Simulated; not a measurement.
# A hole started on a pair of Br atoms pulled together in LaBr3 (P6_3/m), part 2 of 2

Aim: find out whether an added hole stays on a pair of Br atoms pulled together in LaBr3 (P6_3/m) by distorting the lattice there, how its energy compares with the band edge, and how the answer depends on the level of theory. The model is a cell of 128 host atoms.

Plane-wave PAW DFT, PBE0 form with 0.216 exact exchange; relaxation of all atoms of a supercell at fixed charge in a uniform background.

So far. Step 2 (Relaxation with the hole, PBE0 (α = 0.216)): Largest moments: 0.37 μB on Br107, 0.37 μB on Br117 and 0.04 μB on Br80. The sizes of the moments in the atoms' spheres add to about 0.9 μB, shared by 3.0 atoms in effect, 81 % of it within 3.2 Å of the largest: the carrier is localised at or next to the trial site. Step 3 (The states that it is compared with): The hole binds Br107 and Br117 into a pair, 3.57 Å apart without it and 3.04 Å with it.

In doubt: a hybrid run on one k-point (step 4), which bears on gaps, levels and energies; the hybrid run may have settled on a false gap or state (in some of the runs), so the values of those runs are not to be relied on.

## 4. States in the gap, PBE0 (α = 0.216)

Level of this step: plane-wave PAW DFT, PBE0 form with 0.216 exact exchange; single point of a supercell at fixed charge in a uniform background.

A single point on the relaxed atoms asks for the levels and how far each is spread.

File qp1_M1_trap.hyb/input.yaml:

```yaml
crystal:
  checkpoint: "../qp1_M1_trap.hrelax.run"
  host: checkpoint
total_charge: 1
basis:
  ecutwfc: 420
  xc_grid: 2
hamiltonian:
  xc: { preset: pbe0, exx: 0.216 }
kpoints:
  mp_grid: { grid: [1, 1, 1] }
magnetization:
  spin_polarized: true
  initial_magnetization: 1
  spin_locking: { lock_magnetization: hard }
scf:
  occupations: { method: fermi_dirac, width: 0.01 }
  max_iter: 80
output:
  forces: true
  charged_corrections:
    epsilon: [4.49, 4.49, 4.95]
    static_epsilon: [8.78, 8.78, 11.4]
    defect_position: [0.75, 0.75, 0.5]
  eigenvalues: true
  eigenstates: { localisation: true }
  efg: {}
checkpoint:
  read: "../qp1_M1_trap.hrelax.run"
  write: "../qp1_M1_trap.hyb.run"
  compress: false
  write_wavefunctions: true
  write_every: 100000
```

On the command line:

```console
$ dft run input.yaml --threads 32 --pin off --max-ram 131891MiB --backend cuda --events-out ev --progress --plain --runs-dir out
```

Numbers of over 12 decimals in the logs are rounded to 6 here.

The log of the run:

```text
[...]
Warning: checkpoint.read: where the exact-exchange loop starts from the saved orbitals it accepts no state on its first cycle, because this run fills its levels by another recipe than the state's run did (scf.occupations, or the total moment that [...]
crystal.checkpoint: the structure is that of <dir>, a `relax` run, at its step 6: its result, under {"exchange":"pbe","correlation":"pbe","exx":{"coeff":0.216,"omega":null}} at a charge of 1 e; 128 atoms read, 2 with a starting moment; [...]
La: output.efg is read without spin–orbit coupling, which moves field gradients at and beside such atoms by some per cent and up to a factor of two; PAW files take it under magnetization.noncollinear and magnetization.spin_orbit
[...]
Crystal: 128 atoms, lattice volume = 3878.898 Å³
Basis set: ecut = 420 eV, 75725 PW (Γ), exchange–correlation on 216×216×240 points (8 copies of the dense FFT grid, shifted against one another)
Bands: 640, of which v1, the nominal top of the filled ones, is band 512 counted from 1 (511 counted from 0)
Symmetry: 1 space group operations
[...]
k-points: 1
[...]
Stability of the state it starts from, as read at its close in the collinear treatment: not read, because the functional holds exact exchange (a hybrid, or Hartree-Fock), whose exchange loop this test does not read (fock_operator); its run was given moments
[...]
Frozen-core exchange: fock
iter 1 solved again at ethr=7.02e-10 eV; its pass at ethr=1.00e-1 eV (dr2=7.18e-6 eV) is discarded
[...]
SCF 1 converged in 6 iterations: F = -467705.752723 eV  dr2 = 1.27e-8
  Residual-converged pass: ⟨swp⟩=2.0  Hψ=2266  notcnv=0  max |occ|·‖R‖ = 6.3e-6 eV (tolerance 6.7e-6 eV)  dr2=1.26e-8  dr2_m=1.01e-8  dr2_onsite=3.07e-9  max |Δocc| = 0.0e0
[...]
hybrid outer 1: dexx = +1.041e-8 eV, tail = 5.11e-8 eV
[...]
SCF 2 converged in 4 iterations: F = -467705.752723 eV  dr2 = 3.01e-10
[...]
this state was not tested for a lower state beside it, because the functional holds exact exchange (a hybrid, or Hartree-Fock), whose exchange loop this test does not read (fock_operator); [...]
[...]
Magnetization: 1.0000 μB (512.0000 up, 511.0000 down)
Absolute magnetization: 1.1308 μB (∫|ρ↑−ρ↓|, with the PAW one-centre terms)
[...]
Per-site moments (μB) at R_I (Å): [(4.4373692264705285e-6, 1.265559), (3.51483842873135e-5, 1.266096), (5.4716796805524206e-5, 1.262904), [... 6 left out ...]
Free energy (F): -467705.752723 eV
[...]
Internal energy: -467705.752723 eV  (E = F + TS)
E sigma→0 (E₀):  -467705.752723 eV
Fermi energy:    4.453489 (↑ 6.432892, ↓ 4.450128) eV
[...]
--- Forces (eV/Å), atoms counted from 1 ---
  atom   1  La     0.00107010     0.00331314     0.00398309
  atom   2  La    -0.00121333    -0.00153098    -0.00086651
  [... 4 atoms left out ...]
  [... 122 more lines of this table ...]
  max |Σ_I F_I| component: 1.82e-5 eV/Å
--- PAW observables at the nuclei: V_zz in 10²¹ V/m², potentials from the cell's mean, atoms counted from 1 ---
  [...]
F Makov-Payne    = n/a  (the rows are of the electrons' constant alone; dft place-levels tells what screens the charge)
[...]
--- Band table (eV) ---
[...]
```

Wall time 64 s (1 × NVIDIA GB200 with 32 threads of Arm Neoverse V2, shared host); peak memory 5.6 GiB.

In the SCF lines HF is the Harris–Foulkes energy and dr2 the Hartree energy of the density residual, in eV; the loop may stop once dr2 is under the threshold and the program's other checks hold. Hψ counts applications of the Hamiltonian.

From eigenstates.tsv, first k-point; energies on the run's zero. The participation number counts the atoms that a state is spread over, of 128; bands count from 0.

```tsv
spin	band	energy (eV)	occupation	participation	largest share on	share
down	505	3.815	1.00	82.3	Br101	0.03
down	506	3.839	1.00	82.3	Br69	0.03
down	507	3.853	1.00	71.4	Br126	0.03
down	508	3.855	1.00	82.0	Br8	0.02
down	509	3.915	1.00	83.1	Br11	0.02
down	510	3.924	1.00	76.8	Br31	0.02
down	511	4.973	0.00	3.3	Br107	0.39
down	512	8.944	0.00	61.7	La114	0.06
down	513	9.157	0.00	31.3	La105	0.10
down	514	9.246	0.00	64.9	La114	0.03
down	515	9.248	0.00	65.0	La105	0.03
up	506	3.824	1.00	100.2	Br101	0.01
up	507	3.843	1.00	62.3	Br69	0.04
up	508	3.851	1.00	81.5	Br8	0.02
up	509	3.853	1.00	78.6	Br100	0.02
up	510	3.917	1.00	90.7	Br11	0.02
up	511	3.922	1.00	72.8	Br31	0.02
up	512	8.939	0.00	58.1	La114	0.06
up	513	9.151	0.00	31.0	La105	0.11
up	514	9.245	0.00	64.4	La114	0.03
up	515	9.246	0.00	64.7	La105	0.03
up	516	9.266	0.00	52.2	La113	0.05
```

Under PBE0 form with 0.216 exact exchange at the zone centre alone, the highest filled state is spin down, spread over 77 of 128 atoms, and the lowest empty one, 1.05 eV above it, is spin down, spread over 3 of 128 atoms.

The largest moments in the atoms' spheres: Br107 0.37, Br117 0.37, Br80 0.04, Br87 0.04, Br116 0.01, Br110 0.01 μB.

Contact couplings A = (2/3) μ0 ge μB gN μN ρs / (2S h), for each element's most abundant magnetic isotope:

```tsv
atom	isotope	distance from the centre (Å)	contact spin density (e/Å³)	A (MHz)
Br80	79Br	5.08	0.175	29.2
Br87	79Br	5.09	0.174	29.0
Br117	79Br	1.52	0.143	23.8
Br107	79Br	1.52	0.142	23.6
La105	139La	2.82	-0.102	-9.6
La114	139La	2.82	-0.102	-9.6
Br116	79Br	3.17	-0.0276	-4.6
Br110	79Br	3.17	-0.0275	-4.6
Br79	79Br	4.24	0.0221	3.7
Br88	79Br	4.24	0.0221	3.7
```

Uncorrected and at zero smearing, the relaxed cell lies 0.10 eV below the carrier in the undistorted cell.

This is not yet the binding energy: the image correction is missing, and with exact exchange at one k-point the spread carrier of the reference is itself shifted by a finite-cell term.

## 5. Placing the level against the band edges

A charged cell interacts with its images and has another zero of potential than the host, so place-levels corrects and aligns it with a run of the defect-free crystal.

File levels.hyb.yaml:

```yaml
host:
  run: host.hyb.run
states: [qp1_M1_trap.hyb.run, q0_ideal.hyb.run, q0_M2_trap.hyb.run]
geometry_from:
  qp1_M1_trap.hyb.run: qp1_M1_trap.hrelax.run
  q0_ideal.hyb.run: q0_ideal.hrelax.run
  q0_M2_trap.hyb.run: q0_M2_trap.hrelax_smeared.run
  host.hyb.run: host.hrelax.run
chemical_potentials: {}
```

On the command line:

```console
$ dft place-levels levels.hyb.yaml -- --threads 32 --pin off --max-ram 131891MiB
```

The log of the run:

```text
[...]
(+1/0) 0.102 eV above the valence edge, 4.949 eV under the conduction edge
formation energy of charge +1: -0.102 eV with the Fermi level at the valence edge
formation energy of charge 0: -0.000 eV with the Fermi level at the valence edge
  edges by {"exchange":"pbe","correlation":"pbe","exx":{"coeff":0.216,"omega":null}}, gap 5.051 eV; the host is sampled to repeats of 15.88 Å
  the defect's cells are sampled to repeats of 15.88 Å, like sampling
  charge +1: -467705.6300 eV with its correction of +0.123 eV, at epsilon [8.78, 8.78, 11.4], aligned at sites: -0.0140 eV, mean over 62 atomic sites at or beyond 7.94 Å from the defect at [0.7500, 0.7500, 0.5000], with -0.004077 for the charge's moments and [...]
  charge +1: by its spins about the atoms it stands at 0.750 0.750 0.500, with an rms radius of about 2.9 Å (1.3 2.0 1.7 Å across the planes of the cell's vectors)
  charge 0: +0.000 eV for its dipole among its images, +0.000 omitted
  charge 0: states[2] (q0_M2_trap.hyb.run) stands 4.498 eV higher, with a moment of 2.00 μB against 0.00
  of the host: a hybrid's levels can ripple along a path where its exchange mesh is coarse, and an extremum then takes the crest, of which none of its warnings tells: converge the edges in the exchange mesh (kpoints.mp_grid)
  of states[0] (qp1_M1_trap.hyb.run): its only k-point is the zone centre, where a defect's energies can be off by tenths of an eV or more: see "From the zone centre to a mesh" in the quickstart; stability_check_not_made; [...]
  of states[1] (q0_ideal.hyb.run): its only k-point is the zone centre, where a defect's energies can be off by tenths of an eV or more: see "From the zone centre to a mesh" in the quickstart
  of states[2] (q0_M2_trap.hyb.run): its only k-point is the zone centre, where a defect's energies can be off by tenths of an eV or more: see "From the zone centre to a mesh" in the quickstart; [...]
```

Run time: 0.25 s. Hardware: 32 threads.

Counted from the neutral cell, this state lies 0.10 eV below a free hole at the valence top.

## 6. Koopmans check

With the atoms held, the hole is filled again. If the energy is linear in the filling of the trapped state, its one-particle level equals the difference of the two total energies; the miss tells whether the cure for self-interaction is too weak or too strong.

vertical.hyb.yaml, as its differences from levels.hyb.yaml of step 5:

```diff
@@ -8,2 +8,7 @@
   host.hyb.run: host.hrelax.run
+  qp1_M1_trap.hyb.at_q0.run: qp1_M1_trap.hrelax.run
 chemical_potentials: {}
+epsilon: [4.49, 4.49, 4.95]
+static_epsilon: [8.78, 8.78, 11.4]
+vertical:
+  - { from: qp1_M1_trap.hyb.run, to: qp1_M1_trap.hyb.at_q0.run, alignment: { sites: { defect_position: [0.75, 0.75, 0.5] } } }
```

On the command line:

```console
$ dft place-levels vertical.hyb.yaml -- --threads 32 --pin off --max-ram 131891MiB
```

The log of the run:

```text
[...]
(+1/0) 0.102 eV above the valence edge, 4.949 eV under the conduction edge
formation energy of charge +1: -0.102 eV with the Fermi level at the valence edge
formation energy of charge 0: -0.000 eV with the Fermi level at the valence edge
vertical +1 to 0: -4.010 eV against the conduction edge, +1.041 eV against the valence edge
  from vertical[0].from (qp1_M1_trap.hyb.run) to vertical[0].to (qp1_M1_trap.hyb.at_q0.run): correction +0.019 eV (with -0.000 eV of the moments' energy among images, +0.000 omitted), at epsilon [4.49, 4.49, 4.95], the first's at [8.78, 8.78, 11.4]; [...]
  one-particle level at charge +1: +0.807 eV over the valence edge, correction -0.257 eV
  of that level: its mesh has one k-point along a cell vector, or a list of points, so that it can be tenths of an eV off: output.eigenstates.nscf_kmesh removes part of the error, and two divisions an axis in kpoints.mp_grid remove most of it
  one-particle level at charge 0: +1.282 eV over the valence edge, correction +0.295 eV
[...]
the defect's cells are sampled to repeats of 15.88 Å, like sampling
[...]
charge +1: by its potential at epsilon [4.49, 4.49, 4.95] it stands at 0.750 0.750 0.500, with an rms radius of about 1.2 Å (0.0 1.2 0.0 Å across the planes of the cell's vectors)
  charge 0: +0.000 eV for its dipole among its images, +0.000 omitted
[...]
of vertical[0].from (qp1_M1_trap.hyb.run): its only k-point is the zone centre, where a defect's energies can be off by tenths of an eV or more: see "From the zone centre to a mesh" in the quickstart; stability_check_not_made; [...]
  of vertical[0].to (qp1_M1_trap.hyb.at_q0.run): its only k-point is the zone centre, where a defect's energies can be off by tenths of an eV or more: see "From the zone centre to a mesh" in the quickstart; [...]
```

The job ended after 0.4 s (32 threads).

For the trial state:

```tsv
vertical level from total energies (eV)	its correction (eV)	one-particle level at charge +1 (eV)	at charge 0 (eV)
1.04	0.02	0.81	1.28
```

All above the valence top and corrected for the images. The level at charge +1 misses the vertical level by 0.23 eV, less than the image corrections that enter it (-0.26 eV on the one-particle level, 0.02 eV on the vertical one), so the test is rough.

## 7. Relaxing again with PBEsol

The relaxed structure is now handed to a plain semilocal functional and relaxed again, to see what is left without exact exchange or U. The start is the structure of PBE0 (α = 0.216).

qp1_M1_trap.semirelax/input.yaml, as its differences from qp1_M1_trap.hyb/input.yaml of step 4:

```diff
@@ -8,3 +8,3 @@
 hamiltonian:
-  xc: { preset: pbe0, exx: 0.216 }
+  xc: pbesol
 kpoints:
@@ -24,8 +24,9 @@
     defect_position: [0.75, 0.75, 0.5]
-  eigenvalues: true
-  eigenstates: { localisation: true }
-  efg: {}
+relax:
+  f_tol: 0.02
+  max_steps: 60
+  escape_saddle: false
 checkpoint:
   read: "../qp1_M1_trap.hrelax.run"
-  write: "../qp1_M1_trap.hyb.run"
+  write: "../qp1_M1_trap.semirelax.run"
   compress: false
```

On the command line:

```console
$ dft run input.yaml --threads 32 --pin off --max-ram 131891MiB --backend cuda --events-out ev --progress --plain --runs-dir out
```

Elapsed: 11 s, on 1 × NVIDIA GB200 with 32 threads; peak memory 4.5 GiB.

The relaxation took 4 steps and gained 0.43 eV, a gain that holds the host's own adjustment to the other functional too.

From the single point at the end of this step. The sizes of the moments in the atoms' spheres add to about 0.9 μB, shared by more than 30 atoms in effect: the carrier has spread out.

No level is given here: the program refused to align this charged cell with the host.

## 8. All levels of theory side by side

```tsv
level of theory	atoms	gap (eV)	atoms that share the moment	localised	energy against the free hole (eV)	Koopmans miss (eV)	time for the trial state
PBE0 (α = 0.216) †	relaxed	5.05	3.0	yes	-0.10	-0.23	4 min
PBEsol	relaxed	-	more than 30	no	-	-	19 s
```

† Here the hybrid relaxation or its single point carries a warning about the state that it reached (a narrow gap in its semilocal warm-up or between frontier levels), so a lower state with the carrier may exist.

## 9. Outcome

| Item | Value |
| --- | --- |
| carrier localised (PBEsol) | no |
| state found, lowest state in doubt (PBE0 (α = 0.216)) | localised |

**Reading.** With PBE0 (α = 0.216) the hole is localised, shared by Br107 and Br117, and lies 0.10 eV below the free carrier: bound at this level, by a margin within the error of sampling and correction. The hybrid relaxation or its single point carries a warning about the state that it reached (a narrow gap in its semilocal warm-up or between frontier levels), so a lower state with the carrier may exist; the numbers describe the state found. The hole binds Br107 and Br117 into a pair, 3.57 Å apart without it and 3.04 Å with it (PBE0 (α = 0.216)). The answer hangs on the method: localised after relaxing with PBE0 (α = 0.216), spread with PBEsol. Semilocal functionals favour spread carriers, so their answer alone decides nothing. The Koopmans misses (0.23 eV with PBE0 (α = 0.216)) allow no firm verdict on self-interaction, since a miss is smaller than the correction that enters it. A relaxation step took 30 s with PBE0 (α = 0.216) and 2.7 s with PBEsol. The point with the carrier in the undistorted cell ran without the search for lower states. One trial site was relaxed, so another site or form can lie lower. What this leaves open: spin–orbit coupling, which can matter with heavy atoms, is left out.

[Logs are printed without paths, hosts, clocks, repeated set-up lines and the standing remarks that a program may print on its own settings, such as how far it seeks lower states.]

[Hosts, paths, dates, database ids (printed as entryN), source tags and the programs' standing remarks are cut or masked in the printed files.]

[For some hosts the program warned that the k-mesh of the response run may be too coarse for force constants and the static dielectric constant; such warnings are not shown here.]
